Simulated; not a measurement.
An input for the program (InSe (R3m)):

```yaml
crystal:
  lattice:
    - [2.0226939489, 1.1678028959, 8.6753663228]
    - [-2.0226939489, 1.1678028959, 8.6753663228]
    - [0.0, -2.3356057918, 8.6753663228]
  atoms:
    - { symbol: In, position: [0.0019069871, 0.0019069871, 0.0019069871] }
    - { symbol: In, position: [0.1094202754, 0.1094202754, 0.1094202754] }
    - { symbol: Se, position: [0.6202888209, 0.6202888209, 0.6202888209] }
    - { symbol: Se, position: [0.8243839166, 0.8243839166, 0.8243839166] }
kpoints:
  mp_grid: { grid: [4, 4, 4] }
  band_path:
    path:
      - [0.0, 0.0, 0.0]
      - [-0.5, -0.5, -0.5]
      - [-0.5, -0.17914517, -0.82085483]
      - [-0.17914517, 0.17914517, -0.5]
      - [0.0, 0.0, -0.5]
      - [0.0, 0.33957259, -0.33957259]
      - [-0.33957259, 0.0, -0.66042741]
      - [-0.5, 0.0, -0.5]
    npoints: 1
hamiltonian:
  xc: hse06
scf:
  occupations: { method: fixed }
  n_extra_bands: 5
output:
  eigenvalues: true
  write_density: true
  write_potential: true
  elf: true
  volumetric_format: npy
```

The database entry behind the starting cell differs from later determinations by our own check (c about 1.5 % long), so it need not match the best structure at ambient conditions.

```sh
dft run input.yaml --threads 3 --pin off --max-ram 92160MiB --backend cuda --events-out ev --progress --plain --runs-dir out --devices 1 --max-vram 13GiB
```

Q: Estimate wall time and host memory on 1 × NVIDIA H100 80GB HBM3 (shared by 6 runs) with 3 threads of AMD EPYC 7R13 (Zen 3), shared host.

It took 30 s; on shared hardware allow 15 s to 61 s. Peak host memory was 1.7 GiB. The sizes that set the cost: 2411 plane waves a state, 13 irreducible k points and 17 SCF cycles.

Exact exchange couples every pair of k points and filled bands, so it costs far more than a semilocal run.

[Paths, hosts, dates, memory and timing lines, banners, echoed tables and standing remarks are left out of the program output.]

[Logs are printed without paths, hosts, clocks, repeated set-up lines and the standing remarks that a program may print on its own settings, such as how far it seeks lower states.]

[Runs of the session that timed out or met a known fault of the program may be left out.]

[Cells called generated may have been cut or substituted from an entry of the Crystallography Open Database or the Materials Project.]

[Hosts, paths, dates, database ids (printed as entryN), source tags and the programs' standing remarks are cut or masked in the printed files.]
